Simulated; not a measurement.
## CaI2 (model structure): what the settings do to the optical spectrum

Settings are changed, step by step, from a base run on CaI2 (model structure). The cell was made here by substitution or stacking, whether or not such a phase is known.

Calculated with an electronic-structure code; DFT, PBE, plane-wave PAW, default files, scalar-relativistic, independent-particle optical response without local fields.

### Step 1. The structure

The cell holds 3 atoms: 2 I and 1 Ca. Cell: a = 4.451 Å, b = 4.451 Å, c = 31.197 Å, α = 90.0°, β = 90.0°, γ = 120.0°. All Mg replaced by Ca in a single layer of MgI2. Vacuum lies along c. The height across the vacuum is the one that the program set for its solve, not the one typed.

### Step 2. Relaxation

Spectra hang on bond lengths, so the cell is first brought to its minimum.

This step: DFT, PBE, plane-wave PAW, default files, scalar-relativistic, relaxation.

Contents of input.yaml:

```yaml
crystal:
  lattice:
    - [4.45124105, 0.0, 0.0]
    - [-2.22562053, 3.85488783, 0.0]
    - [0.0, 0.0, 19.44]
  atoms:
    - { symbol: I, position: [0.0, 0.0, 0.59512901] }
    - { symbol: I, position: [0.66666667, 0.33333333, 0.40487099] }
    - { symbol: Ca, position: [0.33333333, 0.66666667, 0.5] }
  periodic: [true, true, false]
kpoints:
  mp_grid: { grid: [7, 7, 1] }
scf:
  occupations: { method: fermi_dirac, width: 0.05 }
hamiltonian:
  xc: pbe
  pseudopotentials: { kind: paw }
output:
  forces: true
  stress: true
relax:
  f_tol: 0.02
  max_steps: 50
  cell: {}
```

Command:

```sh
> dft run input.yaml --threads 4 --pin off --max-ram 8192MiB --backend cpu --events-out ev --progress --plain --runs-dir out
```

Numbers of over 12 decimals in the logs are rounded to 6 here.

What it wrote:

```text
[...]
F+E_penalty+E_count = -16847.61682076 eV   max|allowed force component| = 7.720e-4 eV/Å   (the final SCF, on the basis selected at the relaxed cell)
  cell:  # Å, volume = 557.0060 Å³
    - [4.540531, 2.9446580893015676e-9, 0]
    - [-2.270265, 3.932215, 0]
    - [0, 0, 31.1972318176]
  atoms:
    - { symbol: I, position: [0, 0, 0.368114] }
    - { symbol: I, position: [0.666667, 0.333333, 0.255018] }
    - { symbol: Ca, position: [0.333333, 0.666667, 0.311566] }
[key lines of the parts left out:]
SCF converged after 7 iterations
Free energy (F): -16847.616821 eV
Fermi energy:    -4.781879 eV
P = ½ c Tr σ = 0.0075 N/m
```

It took 9.5 s on 4 threads of Arm Neoverse V2, shared host; peak memory 0.82 GiB.

With the open boundary the program solves in a cell lengthened to 31.2 Å along the normal; volumes below are of that cell.

Relaxation path:

```csv
step,energy less that of the first step (eV),largest force component (eV/Å),volume (Å³)
1,0.0000,0.1530,535.31
2,-0.0125,0.0400,543.69
3,-0.0147,0.0278,548.04
4,-0.0165,0.0008,557.01
5*,-0.0169,0.0008,557.01
```

Relaxation steps marked * repeat the geometry before them on a plane-wave basis chosen anew for their cell, so energy and pressure can jump there.

Forces are held to the 12 operations that the run works with; a distortion that breaks them can't arise in this run.

```csv
cell as run,before,after,change
a (Å),4.451,4.541,+2.0 %
b (Å),4.451,4.541,+2.0 %
```

The atoms that moved most (Å, along periodic axes as changes of fractional coordinates times the final cell, across vacuum about the mean position):

```csv
atom,dx,dy,dz,length
I2,0.000,0.000,0.085,0.085
I1,0.000,0.000,-0.085,0.085
```

Final coordinates:

```xyz
3
Lattice="4.5405 0.0000 0.0000 -2.2703 3.9322 0.0000 0.0000 0.0000 31.1972" Properties=species:S:1:pos:R:3
I     0.0000    0.0000   11.4842
I     2.2703    1.3107    7.9558
Ca    0.0000    2.6215    9.7200
```

The relaxation ends with a largest force component of 7.7e-4 eV/Å.

### Step 3. Spectrum

With the density converged, the vertical transitions are summed over the zone.

This step: DFT, PBE, plane-wave PAW, default files, scalar-relativistic, independent-particle optical response without local fields.

Contents of input.yaml:

```yaml
crystal:
  lattice:
    - [4.5405305464, 2.9e-09, 0.0]
    - [-2.2702652757, 3.9322147983, 0.0]
    - [0.0, 0.0, 18.53]
  atoms:
    - { symbol: I, position: [0.0, 0.0, 0.5952052484] }
    - { symbol: I, position: [0.6666666667, 0.3333333333, 0.4047947516] }
    - { symbol: Ca, position: [0.3333333333, 0.6666666667, 0.5] }
kpoints:
  mp_grid: { grid: [7, 7, 1] }
scf:
  occupations: { method: fixed }
hamiltonian:
  xc: pbe
  pseudopotentials: { kind: paw }
output:
  optics:
    e_range: [0, 15]
    de: 0.05
    sigma: 0.05
    nscf_kmesh: { grid: [12, 12, 1] }
    bands: { spectra_wanted_up_to: 15 }
```

What it wrote:

```text
[...]
Crystal: 3 atoms, lattice volume = 330.841 Å³
Basis set: ecut = 420 eV, 6475 PW (Γ)
Bands: 27, of which v1, the nominal top of the filled ones, is band 22 counted from 1 (21 counted from 0)
[...]
k-points: 8 of 49
[...]
SCF 1 converged in 10 iterations: F = -16847.616860 eV  dr2 = 2.51e-13
[...]
SCF converged after 10 iterations
Free energy (F): -16847.616860 eV
[...]
Fermi energy:    -2.838155 eV
[...]
(head of the table of spectra)
# eps_inf(xx yy zz) = 2.219548 2.219548 2.103399
# eps_inf_bands = all
# eps_inf_summed_bands(xx yy zz) = 2.198568 2.198568 2.082320
# eps_inf_completed(xx yy zz) = 2.219548 2.219548 2.103399
# k_sum = mesh_cells
# eps2_relative_error = 0.0006
# eps_inf_relative_error = 0.0040
# f_sum_n_eff(xx yy zz) = 24.072101 24.072101 24.025251 of n_electrons = 44.000000
# f_sum_n_eff_momentum_only(xx yy zz) = 18.396074 18.396074 18.369729
# n_bands = 81
# n_bands_set_by = photon_energy
# valid_up_to_ev = 19.579916
# evaluated_top_ev = 64.750000
# all_electron_strengths = true
# band_completion = completed
# lanczos_steps = 7
# wanted_up_to_ev = 15.000000
# change_inside_cells = 0.0007 (estimated)
```

Elapsed: 39 s, on 4 threads; peak memory 1.3 GiB; 2.4 min of CPU time.

Read-outs, printed or worked out from the files:

| Item | Value |
| --- | --- |
| static polarisability along x | 1.798 Å |
| onset (0.5 % absorbance, or the direct gap if higher) | 4.409 eV |
| strongest absorbance peak | 6.608 eV |
| peak absorbance | 18.54 % |
| least direct gap on the mesh | 4.409 eV |
| bands summed | 81 |
| spectra valid up to | 19.58 eV |
| program's estimate of the k-sum error in Im epsilon | 0.06 % |
| electrons in the f-sum | 24.07 |

The absorbance of the free sheet, E ∥ x or y has structure finer than the step of the table below, so its rows give means over 0.25 eV, whole bins alone (the curve runs from 0 to 15 eV). Peaks (eV: height): 4.600: 17.5, 5.550: 12.4, 6.000: 16.3, 6.600: 18.5, 7.950: 11.4, 9.550: 10.7, 10.050: 12.1.

The absorbance of the free sheet, E ∥ x or y by photon energy; means over each step:

```csv
photon energy (eV),"absorbance of the free sheet, E ∥ x or y (%)"
4.00,0
4.25,0.0425
4.50,8.95
4.75,11.0
5.00,7.35
5.25,6.22
5.50,9.66
5.75,10.2
6.00,14.3
6.25,12.8
6.50,14.6
6.75,14.9
7.00,14.1
7.25,11.7
7.50,9.61
7.75,9.07
8.00,10.4
8.25,9.68
8.50,6.97
8.75,9.07
9.00,9.16
9.25,9.61
9.50,9.85
9.75,8.73
10.00,10.7
10.25,9.43
10.50,4.86
10.75,7.04
11.00,6.06
11.25,5.10
11.50,4.75
11.75,3.93
12.00,3.79
12.25,3.69
12.50,3.60
12.75,4.35
13.00,4.73
13.25,3.80
13.50,3.34
13.75,3.04
14.00,2.88
14.25,2.68
14.50,3.44
14.75,3.43
```

### Step 4. Biaxial strain, x +2.0 %, y +2.0 %

Deforming the cell changes overlaps and with them gaps and oscillator strengths.

input.yaml: that of step 3 with these lines changed.

```diff
@@ -2,4 +2,4 @@
   lattice:
-    - [4.5405305464, 2.9e-09, 0.0]
-    - [-2.2702652757, 3.9322147983, 0.0]
+    - [4.6313411573, 3.0e-09, 0.0]
+    - [-2.3156705813, 4.0108590943, 0.0]
     - [0.0, 0.0, 18.53]
```

What it wrote:

```text
[...]
Crystal: 3 atoms, lattice volume = 344.207 Å³
Basis set: ecut = 420 eV, 6787 PW (Γ)
Bands: 27, of which v1, the nominal top of the filled ones, is band 22 counted from 1 (21 counted from 0)
[...]
k-points: 8 of 49
[...]
SCF 1 converged in 10 iterations: F = -16847.601872 eV  dr2 = 4.30e-13
[...]
SCF converged after 10 iterations
Free energy (F): -16847.601872 eV
[...]
Fermi energy:    -3.035255 eV
[...]
(head of the table of spectra)
# eps_inf(xx yy zz) = 2.186809 2.186809 2.067910
# eps_inf_bands = all
# eps_inf_summed_bands(xx yy zz) = 2.166411 2.166411 2.047243
# eps_inf_completed(xx yy zz) = 2.186809 2.186809 2.067910
# k_sum = mesh_cells
# eps2_relative_error = 0.0006
# eps_inf_relative_error = 0.0040
# f_sum_n_eff(xx yy zz) = 23.913761 23.913761 23.860781 of n_electrons = 44.000000
# f_sum_n_eff_momentum_only(xx yy zz) = 18.384862 18.384862 18.339197
# n_bands = 82
# n_bands_set_by = photon_energy
# valid_up_to_ev = 19.436136
# evaluated_top_ev = 64.500000
# all_electron_strengths = true
# band_completion = completed
# lanczos_steps = 7
# wanted_up_to_ev = 15.000000
# change_inside_cells = 0.0007 (estimated)
```

It took 40 s on 4 threads; peak memory 1.3 GiB; 2.5 min of CPU time.

Numbers from this step:

```
static polarisability along x                         : 1.750 Å
onset (0.5 % absorbance, or the direct gap if higher) : 4.375 eV
strongest absorbance peak                             : 6.803 eV
peak absorbance                                       : 17.21 %
least direct gap on the mesh                          : 4.375 eV
bands summed                                          : 82
spectra valid up to                                   : 19.44 eV
electrons in the f-sum                                : 23.91
```

The atoms keep their fractional positions in the strained cell; they aren't relaxed.

The absorbance of the free sheet has structure finer than the step of the table below, so its rows give means over 0.5 eV, whole bins alone (the curve runs from 0 to 15 eV). Peaks (eV: height): base run 4.60: 17.5, 5.55: 12.4, 6.00: 16.3, 6.60: 18.5, 7.95: 11.4, 9.55: 10.7, 10.05: 12.1; biaxial strain, x +2.0 %, y +2.0 % 4.55: 16.0, 5.45: 11.8, 6.05: 14.5, 6.50: 15.3, 6.80: 17.2, 7.70: 11.0, 9.90: 12.3.

The runs together. Table of absorbance of the free sheet by photon energy; means over each step:

```csv
photon energy (eV),base run (%),"biaxial strain, x +2.0 %, y +2.0 % (%)"
4.0,0,0
4.5,7.73,7.64
5.0,7.59,7.55
5.5,8.76,9.62
6.0,13.3,13.1
6.5,14.1,13.9
7.0,13.6,12.8
7.5,9.88,9.08
8.0,9.91,8.60
8.5,8.10,7.99
9.0,9.44,9.07
9.5,9.50,9.40
10.0,10.0,9.40
10.5,5.93,6.13
11.0,6.33,4.91
11.5,4.83,4.02
12.0,3.87,3.73
12.5,3.67,4.60
13.0,4.52,3.98
13.5,3.26,3.12
14.0,2.94,3.14
14.5,3.28,3.47
```

The static polarisability goes from 1.80 to 1.75 Å, the least direct gap goes from 4.41 to 4.37 eV, the onset goes from 4.41 to 4.37 eV and the strongest peak goes from 6.61 to 6.80 eV, at about the same cost.

### Step 5. Outcome

```
static polarisability along x                         : 1.80 Å
onset (0.5 % absorbance, or the direct gap if higher) : 4.41 eV
strongest absorbance peak                             : 6.61 eV
peak absorbance                                       : 18.5 %
```

What this shows: The static polarisability moves in “biaxial strain, x +2.0 %, y +2.0 %” (-3 %). In the base run the highest peak of the absorbance is 18.5 % of normally incident light, at 6.61 eV (E ∥ x, up to 15 eV). Excitons and phonon-assisted transitions are missing, and so are local fields; PBE gaps are as a rule too small, which pulls the onset down and the polarisability up. In the base run ε includes the program's bounded estimate of what the bands above those summed add. Spin-orbit coupling is left out although heavy atoms are present. In the base run the cell is 18.5 Å high, and the in-plane polarisability is (ε − 1) times that height over 4π; a run in another cell uses its own height.

[Logs are printed without paths, hosts, clocks, repeated set-up lines and the standing remarks that a program may print on its own settings, such as how far it seeks lower states.]

[Hosts, paths, dates, database ids (printed as entryN), source tags and the programs' standing remarks are cut or masked in the printed files.]
